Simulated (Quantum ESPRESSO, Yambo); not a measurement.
An input for Yambo 5.3.0 (Mg2Si (Fm-3m)):

```
HF_and_locXC
gw0
dyson
ppa
em1d
rim_cut
RandQpts= 1000000
RandGvec= 1 RL
EXXRLvcs= 76 Ry
VXCRLvcs= 304 Ry
Chimod= "HARTREE"
% BndsRnXp
 1 | 116 |
%
NGsBlkXp= 8 Ry
% LongDrXp
 1 | 1 | 1 |
%
% GbndRnge
 1 | 116 |
%
DysSolver= "n"
ExtendOut
PPAPntXp= 27.21138 eV
% QPkrange
 1 | 1 | 11 | 14 |
 7 | 7 | 11 | 14 |
%
```

```sh
OMP_NUM_THREADS=1 mpirun -n 4 yambo -F gw8.in -J gw8 -C gw8 > gw8.log
```

The stored states that it reads are on a 4×4×4 mesh. The structure is cubic, space group Fm-3m (No. 225). Conventional cell: a = 6.350 Å, b = 6.350 Å, c = 6.350 Å, α = 90.00°, β = 90.00°, γ = 90.00°. Nearest to Mg lie 4 Si at 2.75 Å. Si has 8 Mg at 2.75 Å nearest. Farther neighbours are not listed.

Question: How long will it take on 4 MPI ranks of Arm Neoverse V1, shared host, and how much memory?

It took 68 s; on shared hardware allow 34 s to 2.3 min. Peak host memory was 1.6 GiB.

The screening grows as filled bands × empty bands × pairs of k points, times the square of the screening basis for the matrix.

[Paths, hosts, dates, memory and timing lines, banners, echoed tables and standing remarks are left out of the program output.]

[Logs are printed without paths, hosts, clocks, repeated set-up lines and the standing remarks that a program may print on its own settings, such as how far it seeks lower states.]

[Runs of the session that timed out or met a known fault of the program may be left out.]

[Hosts, paths, dates, database ids (printed as entryN), source tags and the programs' standing remarks are cut or masked in the printed files.]

[This study's Quantum ESPRESSO runs used version 7.5.]
